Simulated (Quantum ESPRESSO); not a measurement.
## C (Diamond): pressure against volume, fitted and tested on a withheld row

System: C (Diamond), 2 C in the cell, space group Fd-3m. From the study “C (Diamond): phonon deformation potentials, worked out”.

Method: DFT LDA, scalar-relativistic, plane waves, PseudoDojo norm-conserving pseudopotentials (Quantum ESPRESSO 7.5). Settings shared by all rows: cutoff 90 Ry, 12×12×12 k-mesh, fixed occupations, SCF threshold 1.00e-12 Ry.

Each row is one run; the cell is scaled evenly and the fractional positions agree within 0.0002.

Computed values, one withheld (times on 4 MPI ranks of Arm Neoverse V2, shared host):

| volume (Å³/atom) | pressure (GPa) | time |
| --- | --- | --- |
| 5.2014 | 32.18 | 2.2 s |
| 5.3674 | ? | 2.3 s |
| 5.5334 | -0.02 | 2.3 s |
| 5.6994 | -13.04 | 2.2 s |
| 5.8654 | -24.38 | 2.3 s |

Q: Choose a law, fit it, and give the withheld pressure (volume = 5.3674 Å³/atom).

**Law.** The bulk modulus is B = −dP/d ln V, and it changes with volume, so the pressure is fitted as a parabola in u = ln(V/5.5334). In symbols, P = c0 + c1 u + c2 u², with pressure in GPa.

**Fit.** Least squares on 4 rows gives c0 = 0.0059335, c1 = -467.573 and c2 = 846.048.

```
volume (Å³/atom)          u  computed      fit  computed − fit
          5.2014  -0.061875     32.18   32.176           0.004
          5.5334          0     -0.02    0.006          -0.026
          5.6994   0.029558    -13.04  -13.076           0.036
          5.8654   0.058268    -24.38  -24.366          -0.014
```

At V = 5.5334, where u = 0, the slope gives B = −dP/d ln V = 468 GPa. The fit crosses zero pressure at u = 1.3e-5, V = 5.533 Å³/atom.

**Prediction.** At volume = 5.3674 Å³/atom, u = -0.030459, so the law predicts 15.033 GPa. The computed value is 14.96 GPa, 0.073 below the prediction (0.5 % of it). The row lies between fitted rows, so this is an interpolation.

[Host names and launcher messages were left out of these logs when they were recorded.]

[Logs are printed without paths, hosts, clocks, repeated set-up lines and the standing remarks that a program may print on its own settings, such as how far it seeks lower states.]

[Hosts, paths, dates, database ids (printed as entryN), source tags and the programs' standing remarks are cut or masked in the printed files.]
